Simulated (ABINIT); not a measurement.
# Quasiparticle gap of CsBH4 (F-43m) in ABINIT, part 2 of 3

How does a plane-wave GW calculation on CsBH4 (F-43m) run from the first input to the gap?

ABINIT 10.8.3; LDA and many-body steps on it, plane waves. Known limits of the many-body steps: not at the basis limit; no spin-orbit coupling; coarse k mesh.

So far. Step 2 (Ground state): The gap is direct, at (0.500, 0.500, 0.000).

## (3) Bands along the symmetry lines

Level of this step: DFT, LDA, plane waves, norm-conserving pseudopotentials (ABINIT).

Levels along a band path, at the cheap level, show where the edges lie and whether the meshes to come will hold them.

run.abi

```
acell 3*1.0 Angstrom
rprim 
  0.000000000000 3.665985860000 3.665985860000
  3.665985860000 0.000000000000 3.665985860000
  3.665985860000 3.665985860000 0.000000000000
ntypat 3
znucl 55 5 1
natom 6
typat 1 2 3 3 3 3
xred 
  0.000000000000 0.000000000000 0.000000000000
  0.500000000000 0.500000000000 0.500000000000
  0.596621622500 0.596621622500 0.596621622500
  0.210135132500 0.596621622500 0.596621622500
  0.596621622500 0.596621622500 0.210135132500
  0.596621622500 0.210135132500 0.596621622500
pp_dirpath "pseudos"
pseudos "Cs.upf, B.upf, H.upf"
ecut 34
iscf -2
irdden 1
kptopt 0
nkpt 50
kpt 
  0.00000000 0.00000000 0.00000000
  -0.06250000 -0.06250000 0.00000000
  -0.12500000 -0.12500000 0.00000000
  -0.18750000 -0.18750000 0.00000000
  -0.25000000 -0.25000000 0.00000000
  -0.31250000 -0.31250000 0.00000000
  -0.37500000 -0.37500000 0.00000000
  -0.43750000 -0.43750000 0.00000000
  -0.50000000 -0.50000000 0.00000000
  -0.48437500 -0.48437500 0.03125000
  -0.46875000 -0.46875000 0.06250000
  -0.45312500 -0.45312500 0.09375000
  -0.43750000 -0.43750000 0.12500000
  -0.42187500 -0.42187500 0.15625000
  -0.40625000 -0.40625000 0.18750000
  -0.39062500 -0.39062500 0.21875000
  -0.37500000 -0.37500000 0.25000000
  -0.37500000 0.00000000 0.37500000
  -0.32812500 0.00000000 0.32812500
  -0.28125000 0.00000000 0.28125000
  -0.23437500 0.00000000 0.23437500
  -0.18750000 0.00000000 0.18750000
  -0.14062500 0.00000000 0.14062500
  -0.09375000 0.00000000 0.09375000
  -0.04687500 0.00000000 0.04687500
  0.00000000 0.00000000 0.00000000
  0.00000000 0.00000000 0.06250000
  0.00000000 0.00000000 0.12500000
  0.00000000 0.00000000 0.18750000
  0.00000000 0.00000000 0.25000000
  0.00000000 0.00000000 0.31250000
  0.00000000 0.00000000 0.37500000
  0.00000000 0.00000000 0.43750000
  -0.00000000 0.00000000 0.50000000
  -0.06250000 -0.03125000 0.46875000
  -0.12500000 -0.06250000 0.43750000
  -0.18750000 -0.09375000 0.40625000
  -0.25000000 -0.12500000 0.37500000
  -0.31250000 -0.15625000 0.34375000
  -0.37500000 -0.18750000 0.31250000
  -0.43750000 -0.21875000 0.28125000
  -0.50000000 -0.25000000 0.25000000
  -0.50000000 -0.28125000 0.21875000
  -0.50000000 -0.31250000 0.18750000
  -0.50000000 -0.34375000 0.15625000
  -0.50000000 -0.37500000 0.12500000
  -0.50000000 -0.40625000 0.09375000
  -0.50000000 -0.43750000 0.06250000
  -0.50000000 -0.46875000 0.03125000
  -0.50000000 -0.50000000 0.00000000
istwfk *1
nband 15
nbdbuf 2
tolwfr 1e-08
nstep 40
prtwf 0
prtvol 0
indata_prefix "in"
outdata_prefix "out"
tmpdata_prefix "tmp"
```

Command:

```bash
$ OMP_NUM_THREADS=1 mpirun -n 4 abinit run.abi > log
```

Numbers of over 12 decimals in the logs are rounded to 6 here.

What it wrote:

```text
.Version 10.8.3 of ABINIT. v10.8.2 released Aug 2026.

 Symmetries : space group F-4 3 m (#216); Bravais cF (face-center cubic)
[... echo of the input left out ...]
== DATASET  1 ==================================================================
-   mpi_nproc: 4, omp_nthreads: 1 (-1 if OMP is not activated)

--- !DatasetInfo
iteration_state: {dtset: 1, }
dimensions: {natom: 6, nkpt: 50, mband: 15, nsppol: 1, nspinor: 1, nspden: 1, mpw: 6346, }
cutoff_energies: {ecut:  34.0, pawecutdg:  -1.0, }
electrons: {nelect:   1.60000000E+01, charge:   0.00000000E+00, occopt:   1.00000000E+00, tsmear:   1.00000000E-02, }

 Real(R)+Recip(G) space primitive vectors, cartesian coordinates (Bohr,Bohr^-1):
 R(1)=  0.0000000  6.9277093  6.9277093  G(1)= -0.0721739  0.0721739  0.0721739
 R(2)=  6.9277093  0.0000000  6.9277093  G(2)=  0.0721739 -0.0721739  0.0721739
 R(3)=  6.9277093  6.9277093  0.0000000  G(3)=  0.0721739  0.0721739 -0.0721739
 Unit cell volume ucvol=  6.6496526E+02 bohr^3
 Angles (23,13,12)=  6.00000000E+01  6.00000000E+01  6.00000000E+01 degrees

 getcut: wavevector=  0.0000  0.0000  0.0000  ngfft=  54  54  54
         ecut(hartree)=     34.000   => boxcut(ratio)=   2.10055

--- Pseudopotential description ------------------------------------------------
- Cs Generated using ONCVPSP code by D. R. Hamann
- 55.00000   9.00000  201201                  znucl, zion, pspdat
12 -1012 3 -1 2328                            pspcod,pspxc,lmax,lloc,mmax
     nproj     2     2     2     2
  pspatm : epsatm=   21.68725381
         --- l  ekb(1:nproj) -->
             0    6.247599    0.778427
             1    6.343167    0.797067
             2    3.778962    0.917083
[...]
pspatm: atomic psp has been read  and splines computed

- B Generated using ONCVPSP code by D. R. Hamann
-  5.00000   3.00000  180309                  znucl, zion, pspdat
12 -1012 1 -1 1498                            pspcod,pspxc,lmax,lloc,mmax
     nproj     2     2     0     0
  pspatm : epsatm=    3.19369156
         --- l  ekb(1:nproj) -->
[...]
pspatm: atomic psp has been read  and splines computed

- H Generated using ONCVPSP code by D. R. Hamann
-  1.00000   1.00000  180309                  znucl, zion, pspdat
12 -1012 1 -1 1180                            pspcod,pspxc,lmax,lloc,mmax
     nproj     2     1     0     0
  pspatm : epsatm=    0.35439867
         --- l  ekb(1:nproj) -->
[...]
1   -0.275071
 pspatm: atomic psp has been read  and splines computed

--------------------------------------------------------------------------------

================================================================================
 prteigrs : about to open file out_EIG
 Non-SCF case, kpt    1 (  0.00000  0.00000  0.00000), residuals and eigenvalues=
  6.47E-09  8.44E-09  5.39E-09  6.06E-09  7.66E-09  5.56E-09  5.71E-09  9.30E-09
[...]
-7.5466E-01 -2.7975E-01 -2.7154E-01 -2.7154E-01 -2.6178E-01 -8.1128E-02
 -7.0417E-02 -7.0417E-02  1.2425E-01  2.1978E-01  2.5648E-01  2.6028E-01
[...]
--- !ResultsGS
iteration_state: {dtset: 1, }
comment   : Summary of ground state results
lattice_vectors:
- [  0.0000000,   6.9277093,   6.9277093, ]
- [  6.9277093,   0.0000000,   6.9277093, ]
- [  6.9277093,   6.9277093,   0.0000000, ]
lattice_lengths: [   9.79726,    9.79726,    9.79726, ]
lattice_angles: [ 60.000,  60.000,  60.000, ] # degrees, (23, 13, 12)
lattice_volume:   6.6496526E+02
convergence: {deltae:  0.000E+00, res2:  0.000E+00, residm:  9.969E-09, diffor:  0.000E+00, }
etotal    :  -2.87744645E+01
entropy   :   0.00000000E+00
fermie    :  -7.04169207E-02
cartesian_stress_tensor: null
pressure_GPa: null
xred      :
- [  0.0000E+00,   0.0000E+00,   0.0000E+00, Cs]
- [  5.0000E-01,   5.0000E-01,   5.0000E-01,  B]
- [  5.9662E-01,   5.9662E-01,   5.9662E-01,  H]
- [  2.1014E-01,   5.9662E-01,   5.9662E-01,  H]
- [  5.9662E-01,   5.9662E-01,   2.1014E-01,  H]
- [  5.9662E-01,   2.1014E-01,   5.9662E-01,  H]
cartesian_forces: null
force_length_stats: {min: null, max: null, mean: null, }

 Integrated electronic density in atomic spheres:
 ------------------------------------------------
 Atom  Sphere_radius  Integrated_density
[...]
================================================================================

 ----iterations are completed or convergence reached----

 Mean square residual over all n,k,spin=   71.509E-10; max=  99.688E-10
 reduced coordinates (array xred) for    6 atoms
[...]
0.596621622500      0.596621622500      0.210135132500
       0.596621622500      0.210135132500      0.596621622500

 cartesian coordinates (angstrom) at end:
    1      0.000000     0.000000     0.000000
    2      3.665986     3.665986     3.665986
    3      4.374413     4.374413     4.374413
    4      4.374413     2.957559     2.957559
    5      2.957559     2.957559     4.374413
    6      2.957559     4.374413     2.957559
 length scales=  1.889726125908  1.889726125908  1.889726125908 bohr
              =  1.000000000000  1.000000000000  1.000000000000 angstroms
 prteigrs : about to open file out_EIG
 Eigenvalues (hartree) for nkpt=  50  k points:
 kpt#   1, nband= 15, wtk=  1.00000, kpt=  0.0000  0.0000  0.0000 (reduced coord)
[...]
kpt#   2, nband= 15, wtk=  1.00000, kpt= -0.0625 -0.0625  0.0000 (reduced coord)
[...]
kpt#   3, nband= 15, wtk=  1.00000, kpt= -0.1250 -0.1250  0.0000 (reduced coord)
[...]
kpt#  49, nband= 15, wtk=  1.00000, kpt= -0.5000 -0.4687  0.0313 (reduced coord)
  -0.75466   -0.27968   -0.27288   -0.27162   -0.26024   -0.08118   -0.07091   -0.07042
   0.12506    0.22063    0.25317    0.26089    0.28243    0.29464    0.29653
 kpt#  50, nband= 15, wtk=  1.00000, kpt= -0.5000 -0.5000  0.0000 (reduced coord)
  -0.75466   -0.27975   -0.27154   -0.27154   -0.26178   -0.08113   -0.07042   -0.07042
   0.12425    0.21978    0.25648    0.26028    0.28323    0.29450    0.29450

== END DATASET(S) ==============================================================
================================================================================

 -outvars: echo values of variables after computation  --------
            nband          15
             nkpt          50
          spgroup         216
 [... the other variables as echoed above ...]

 Calculation completed.
```

Run time: 33 s. Hardware: 4 MPI ranks of Arm Neoverse V1, shared host; peak memory 0.41 GiB; 2.2 min of CPU time.

Numbers from this step:

```yaml
gap: 5.297 eV
k_of_the_valence_top: -0.5, -0.4375, 0.0625
k_of_the_conduction_bottom: -0.5, -0.5, 0
least_direct_gap: 5.297 eV
```

The gap is 5.297 eV, as in the run before at this level.

Electronic bands along the path, in eV, zero at the top of the highest filled band; v1 is the highest filled band, c1 the lowest empty one:

| point | v4 | v3 | v2 | v1 | c1 | c2 | c3 | c4 |
| --- | --- | --- | --- | --- | --- | --- | --- | --- |
| Γ | -5.33 | -0.03 | -0.03 | -0.03 | 5.68 | 6.69 | 6.69 | 6.69 |
| halfway | -4.72 | -0.51 | -0.03 | -0.03 | 5.72 | 6.61 | 8.01 | 8.01 |
| X | -5.21 | -0.29 | 0.00 | 0.00 | 5.30 | 7.90 | 8.90 | 9.00 |
| halfway | -5.00 | -0.31 | -0.06 | -0.04 | 5.47 | 8.06 | 8.43 | 9.12 |
| U | -4.72 | -0.41 | -0.13 | -0.13 | 5.96 | 7.65 | 8.62 | 8.95 |
| jump to K | -4.72 | -0.41 | -0.13 | -0.13 | 5.96 | 7.65 | 8.62 | 8.95 |
| halfway | -4.53 | -0.56 | -0.24 | -0.06 | 6.37 | 6.82 | 7.23 | 8.11 |
| Γ | -5.33 | -0.03 | -0.03 | -0.03 | 5.68 | 6.69 | 6.69 | 6.69 |
| halfway | -4.61 | -0.44 | -0.16 | -0.16 | 6.38 | 6.71 | 7.25 | 7.25 |
| L | -4.24 | -0.82 | -0.28 | -0.28 | 6.93 | 7.32 | 8.57 | 8.57 |
| halfway | -4.46 | -0.62 | -0.25 | -0.16 | 6.68 | 7.02 | 8.64 | 8.78 |
| W | -4.67 | -0.35 | -0.33 | 0.00 | 6.43 | 6.80 | 8.68 | 8.87 |
| halfway | -4.88 | -0.31 | -0.18 | 0.00 | 5.64 | 7.96 | 8.21 | 9.25 |
| X | -5.21 | -0.29 | 0.00 | 0.00 | 5.30 | 7.90 | 8.90 | 9.00 |

## (4) Empty states on the mesh, 2×2×2 mesh, 79 bands

The sums over transitions need many empty states on a uniform mesh; this step solves for them.

run.abi

```
acell 3*1.0 Angstrom
rprim 
  0.000000000000 3.665985860000 3.665985860000
  3.665985860000 0.000000000000 3.665985860000
  3.665985860000 3.665985860000 0.000000000000
ntypat 3
znucl 55 5 1
natom 6
typat 1 2 3 3 3 3
xred 
  0.000000000000 0.000000000000 0.000000000000
  0.500000000000 0.500000000000 0.500000000000
  0.596621622500 0.596621622500 0.596621622500
  0.210135132500 0.596621622500 0.596621622500
  0.596621622500 0.596621622500 0.210135132500
  0.596621622500 0.210135132500 0.596621622500
pp_dirpath "pseudos"
pseudos "Cs.upf, B.upf, H.upf"
ecut 34
ngkpt 2 2 2
nshiftk 1
shiftk 0 0 0
kptopt 1
chksymbreak 0
iscf -2
irdden 1
istwfk *1
nband 79
nbdbuf 6
tolwfr 1e-09
nstep 60
prtvol 0
indata_prefix "in"
outdata_prefix "out"
tmpdata_prefix "tmp"
```

What it wrote:

```text
.Version 10.8.3 of ABINIT. v10.8.2 released Aug 2026.

 Symmetries : space group F-4 3 m (#216); Bravais cF (face-center cubic)
[... echo of the input left out ...]
== DATASET  1 ==================================================================
-   mpi_nproc: 4, omp_nthreads: 1 (-1 if OMP is not activated)
-    --> not optimal distribution: autoparal keyword recommended in input file <--

--- !DatasetInfo
iteration_state: {dtset: 1, }
dimensions: {natom: 6, nkpt: 3, mband: 79, nsppol: 1, nspinor: 1, nspden: 1, mpw: 6346, }
cutoff_energies: {ecut:  34.0, pawecutdg:  -1.0, }
electrons: {nelect:   1.60000000E+01, charge:   0.00000000E+00, occopt:   1.00000000E+00, tsmear:   1.00000000E-02, }

 Real(R)+Recip(G) space primitive vectors, cartesian coordinates (Bohr,Bohr^-1):
 R(1)=  0.0000000  6.9277093  6.9277093  G(1)= -0.0721739  0.0721739  0.0721739
 R(2)=  6.9277093  0.0000000  6.9277093  G(2)=  0.0721739 -0.0721739  0.0721739
 R(3)=  6.9277093  6.9277093  0.0000000  G(3)=  0.0721739  0.0721739 -0.0721739
 Unit cell volume ucvol=  6.6496526E+02 bohr^3
 Angles (23,13,12)=  6.00000000E+01  6.00000000E+01  6.00000000E+01 degrees

 getcut: wavevector=  0.0000  0.0000  0.0000  ngfft=  54  54  54
         ecut(hartree)=     34.000   => boxcut(ratio)=   2.10055

--- Pseudopotential description ------------------------------------------------
- Cs Generated using ONCVPSP code by D. R. Hamann
- 55.00000   9.00000  201201                  znucl, zion, pspdat
12 -1012 3 -1 2328                            pspcod,pspxc,lmax,lloc,mmax
     nproj     2     2     2     2
  pspatm : epsatm=   21.68725381
         --- l  ekb(1:nproj) -->
             0    6.247599    0.778427
             1    6.343167    0.797067
             2    3.778962    0.917083
[...]
pspatm: atomic psp has been read  and splines computed

- B Generated using ONCVPSP code by D. R. Hamann
-  5.00000   3.00000  180309                  znucl, zion, pspdat
12 -1012 1 -1 1498                            pspcod,pspxc,lmax,lloc,mmax
     nproj     2     2     0     0
  pspatm : epsatm=    3.19369156
         --- l  ekb(1:nproj) -->
[...]
pspatm: atomic psp has been read  and splines computed

- H Generated using ONCVPSP code by D. R. Hamann
-  1.00000   1.00000  180309                  znucl, zion, pspdat
12 -1012 1 -1 1180                            pspcod,pspxc,lmax,lloc,mmax
     nproj     2     1     0     0
  pspatm : epsatm=    0.35439867
         --- l  ekb(1:nproj) -->
[...]
1   -0.275071
 pspatm: atomic psp has been read  and splines computed

--------------------------------------------------------------------------------

================================================================================
 prteigrs : about to open file out_EIG
 Non-SCF case, kpt    1 (  0.00000  0.00000  0.00000), residuals and eigenvalues=
[...]
9.62E-10  6.05E-10  6.06E-09  7.17E-08  4.20E-07  2.79E-05  2.38E-05
 -7.5550E-01 -2.6885E-01 -2.6641E-01 -2.6641E-01 -2.6641E-01 -7.1384E-02
 -7.1384E-02 -7.1384E-02  1.3815E-01  1.7559E-01  1.7559E-01  1.7559E-01
  2.2152E-01  2.2152E-01  2.7265E-01  4.3854E-01  4.3854E-01  4.3854E-01
[...]
1.3132E+00  1.3132E+00  1.3482E+00  1.3482E+00  1.3482E+00  1.4359E+00
  1.4863E+00  1.4863E+00  1.4863E+00  1.5823E+00  1.5823E+00  1.5824E+00
  1.6311E+00
 prteigrs : prtvol=0 or 1, do not print more k-points.

--- !ResultsGS
iteration_state: {dtset: 1, }
comment   : Summary of ground state results
lattice_vectors:
- [  0.0000000,   6.9277093,   6.9277093, ]
- [  6.9277093,   0.0000000,   6.9277093, ]
- [  6.9277093,   6.9277093,   0.0000000, ]
lattice_lengths: [   9.79726,    9.79726,    9.79726, ]
lattice_angles: [ 60.000,  60.000,  60.000, ] # degrees, (23, 13, 12)
lattice_volume:   6.6496526E+02
convergence: {deltae:  0.000E+00, res2:  0.000E+00, residm:  9.997E-10, diffor:  0.000E+00, }
etotal    :  -2.87744645E+01
entropy   :   0.00000000E+00
fermie    :  -7.04169207E-02
cartesian_stress_tensor: null
pressure_GPa: null
xred      :
- [  0.0000E+00,   0.0000E+00,   0.0000E+00, Cs]
- [  5.0000E-01,   5.0000E-01,   5.0000E-01,  B]
- [  5.9662E-01,   5.9662E-01,   5.9662E-01,  H]
- [  2.1014E-01,   5.9662E-01,   5.9662E-01,  H]
- [  5.9662E-01,   5.9662E-01,   2.1014E-01,  H]
- [  5.9662E-01,   2.1014E-01,   5.9662E-01,  H]
cartesian_forces: null
force_length_stats: {min: null, max: null, mean: null, }

 Integrated electronic density in atomic spheres:
 ------------------------------------------------
 Atom  Sphere_radius  Integrated_density
[...]
================================================================================

 ----iterations are completed or convergence reached----

 Mean square residual over all n,k,spin=   52.964E-11; max=  99.972E-11
 reduced coordinates (array xred) for    6 atoms
[...]
0.596621622500      0.596621622500      0.210135132500
       0.596621622500      0.210135132500      0.596621622500

 cartesian coordinates (angstrom) at end:
    1      0.000000     0.000000     0.000000
    2      3.665986     3.665986     3.665986
    3      4.374413     4.374413     4.374413
    4      4.374413     2.957559     2.957559
    5      2.957559     2.957559     4.374413
    6      2.957559     4.374413     2.957559
 length scales=  1.889726125908  1.889726125908  1.889726125908 bohr
              =  1.000000000000  1.000000000000  1.000000000000 angstroms
 prteigrs : about to open file out_EIG
 Eigenvalues (hartree) for nkpt=   3  k points:
 kpt#   1, nband= 79, wtk=  0.12500, kpt=  0.0000  0.0000  0.0000 (reduced coord)
[...]
1.05336    1.05336    1.05336    1.08011    1.08011    1.08011    1.09810    1.09810
   1.13347    1.14680    1.31316    1.31316    1.34819    1.34819    1.34819    1.43586
   1.48635    1.48635    1.48635    1.58233    1.58233    1.58238    1.63109
 prteigrs : prtvol=0 or 1, do not print more k-points.

== END DATASET(S) ==============================================================
================================================================================

 -outvars: echo values of variables after computation  --------
            nband          79
             nkpt           3
          spgroup         216
 [... the other variables as echoed above ...]

 Calculation completed.
```

Run time: 17 s. Hardware: 4 MPI ranks; peak memory 0.37 GiB; 67 s of CPU time.

This step gave:

| Property | Result |
| --- | --- |
| gap | 5.297 eV |
| k of the valence top | 0.5, 0.5, 0 |
| k of the conduction bottom | 0.5, 0.5, 0 |
| least direct gap | 5.297 eV |
| k points computed | 3 |
| lowest point of the top converged band, above the valence top | 38.98 eV |

On this mesh the gap is 5.297 eV.

## (5) Screening, 2×2×2 mesh, 73 bands, screening to 106.1 eV

The RPA dielectric matrix is built and inverted for each q.

This step: RPA screening on LDA, plane waves, norm-conserving pseudopotentials.

run.abi: that of step 4 with these lines changed.

```diff
@@ -24,10 +24,11 @@
 chksymbreak 0
-iscf -2
-irdden 1
 istwfk *1
-nband 79
-nbdbuf 6
-tolwfr 1e-09
-nstep 60
-prtvol 0
+occopt 1
+irdwfk 1
+optdriver 3
+nband 73
+ecuteps 3.9
+inclvkb 2
+awtr 1
+symchi 1
 indata_prefix "in"
```

What it wrote:

```text
.Version 10.8.3 of ABINIT. v10.8.2 released Aug 2026.

 Symmetries : space group F-4 3 m (#216); Bravais cF (face-center cubic)
[... echo of the input left out ...]
== DATASET  1 ==================================================================
-   mpi_nproc: 4, omp_nthreads: 1 (-1 if OMP is not activated)

--- !DatasetInfo
iteration_state: {dtset: 1, }
dimensions: {natom: 6, nkpt: 3, mband: 73, nsppol: 1, nspinor: 1, nspden: 1, mpw: 6346, }
cutoff_energies: {ecut:  34.0, pawecutdg:  -1.0, }
electrons: {nelect:   1.60000000E+01, charge:   0.00000000E+00, occopt:   1.00000000E+00, tsmear:   1.00000000E-02, }

 SCREENING: Calculation of the susceptibility and dielectric matrices

 Based on a program developped by R.W. Godby, V. Olevano, G. Onida, and L. Reining.
 Incorporated in ABINIT by V. Olevano, G.-M. Rignanese, and M. Torrent.
.Using double precision arithmetic ; gwpc =  8

[... cell and pseudopotentials left out ...]
--------------------------------------------------------------------------------

 ==== K-mesh for the wavefunctions ====
 Number of points in the irreducible wedge :     3
[... list of points left out ...]
 Together with 24 symmetry operations and time-reversal symmetry
 yields     8 points in the full Brillouin Zone.

 ==== Q-mesh for the screening function ====
 Number of points in the irreducible wedge :     3
[... list of points left out ...]
 Together with 24 symmetry operations and time-reversal symmetry
 yields     8 points in the full Brillouin Zone.

 setmesh: FFT mesh size selected  =    36x   36x   36
          total number of points  =        46656

 vcoul_init : cutoff-mode = AUXILIARY_FUNCTION
 q-points for optical limit:   1
     1)      0.000010    0.000020    0.000030

- screening: taking advantage of time-reversal symmetry
- Maximum band index for partially occupied states nbvw = 8
- Remaining bands to be divided among processors   nbcw = 65
- Number of bands treated by each node ~16

 Number of electrons calculated from density =   16.0000; Expected =   16.0000
 average of density, n =  0.024061
 r_s =    2.1488
 omega_plasma =   14.9629 [eV]

 calculating chi0 at frequencies [eV] :
  1    0.000000E+00    0.000000E+00
  2    0.000000E+00    1.496291E+01

--------------------------------------------------------------------------------
  q-point number  1        q = ( 0.000000, 0.000000, 0.000000) [r.l.u.]
--------------------------------------------------------------------------------
[... chi0 elements left out ...]
 For q-point:  0.000010 0.000020 0.000030
  dielectric constant =   2.3549
  dielectric constant without local fields =   2.7475

  Average fulfillment of the sum rule on Im[epsilon] for q-point    1 :     71.68  [%]
[... wings left out ...]
  q-point number  2        q = ( 0.500000, 0.000000, 0.000000) [r.l.u.]
--------------------------------------------------------------------------------
[... chi0 elements left out ...]
  Average fulfillment of the sum rule on Im[epsilon] for q-point    2 :     81.76  [%]

 [... 1 further q-points ...]
```

Run time: 5.4 s. Hardware: 4 MPI ranks; peak memory 0.74 GiB.

Numbers from this step:

| Property | Result |
| --- | --- |
| ε∞ with local fields, on this mesh, along the program's q direction | 2.355 |
| the same without local fields | 2.748 |
| plasma frequency | 14.96 eV |
| plane waves in the screening matrix | 259 |

Local fields lower ε∞ by 14 %. On a Γ-centred mesh this coarse the value itself is usually too large, while a short band sum pulls it down.

[end of part 2 of 3]

[Paths, hosts, dates, memory and timing lines, banners, echoed tables and standing remarks are left out of the program output.]

[Logs are printed without paths, hosts, clocks, repeated set-up lines and the standing remarks that a program may print on its own settings, such as how far it seeks lower states.]

[Runs of the session that timed out or met a known fault of the program may be left out.]

[Hosts, paths, dates, database ids (printed as entryN), source tags and the programs' standing remarks are cut or masked in the printed files.]

[G0W0 gaps are taken among the corrected bands and points alone; a level outside them can change the order at an edge.]

[Where the unnamed code stands beside ABINIT at settings called matched, ABINIT's density can come from a denser mesh and the files from another edition; pairs whose starting gaps differed by over 0.03 eV were left out, so agreement reads better than it is.]
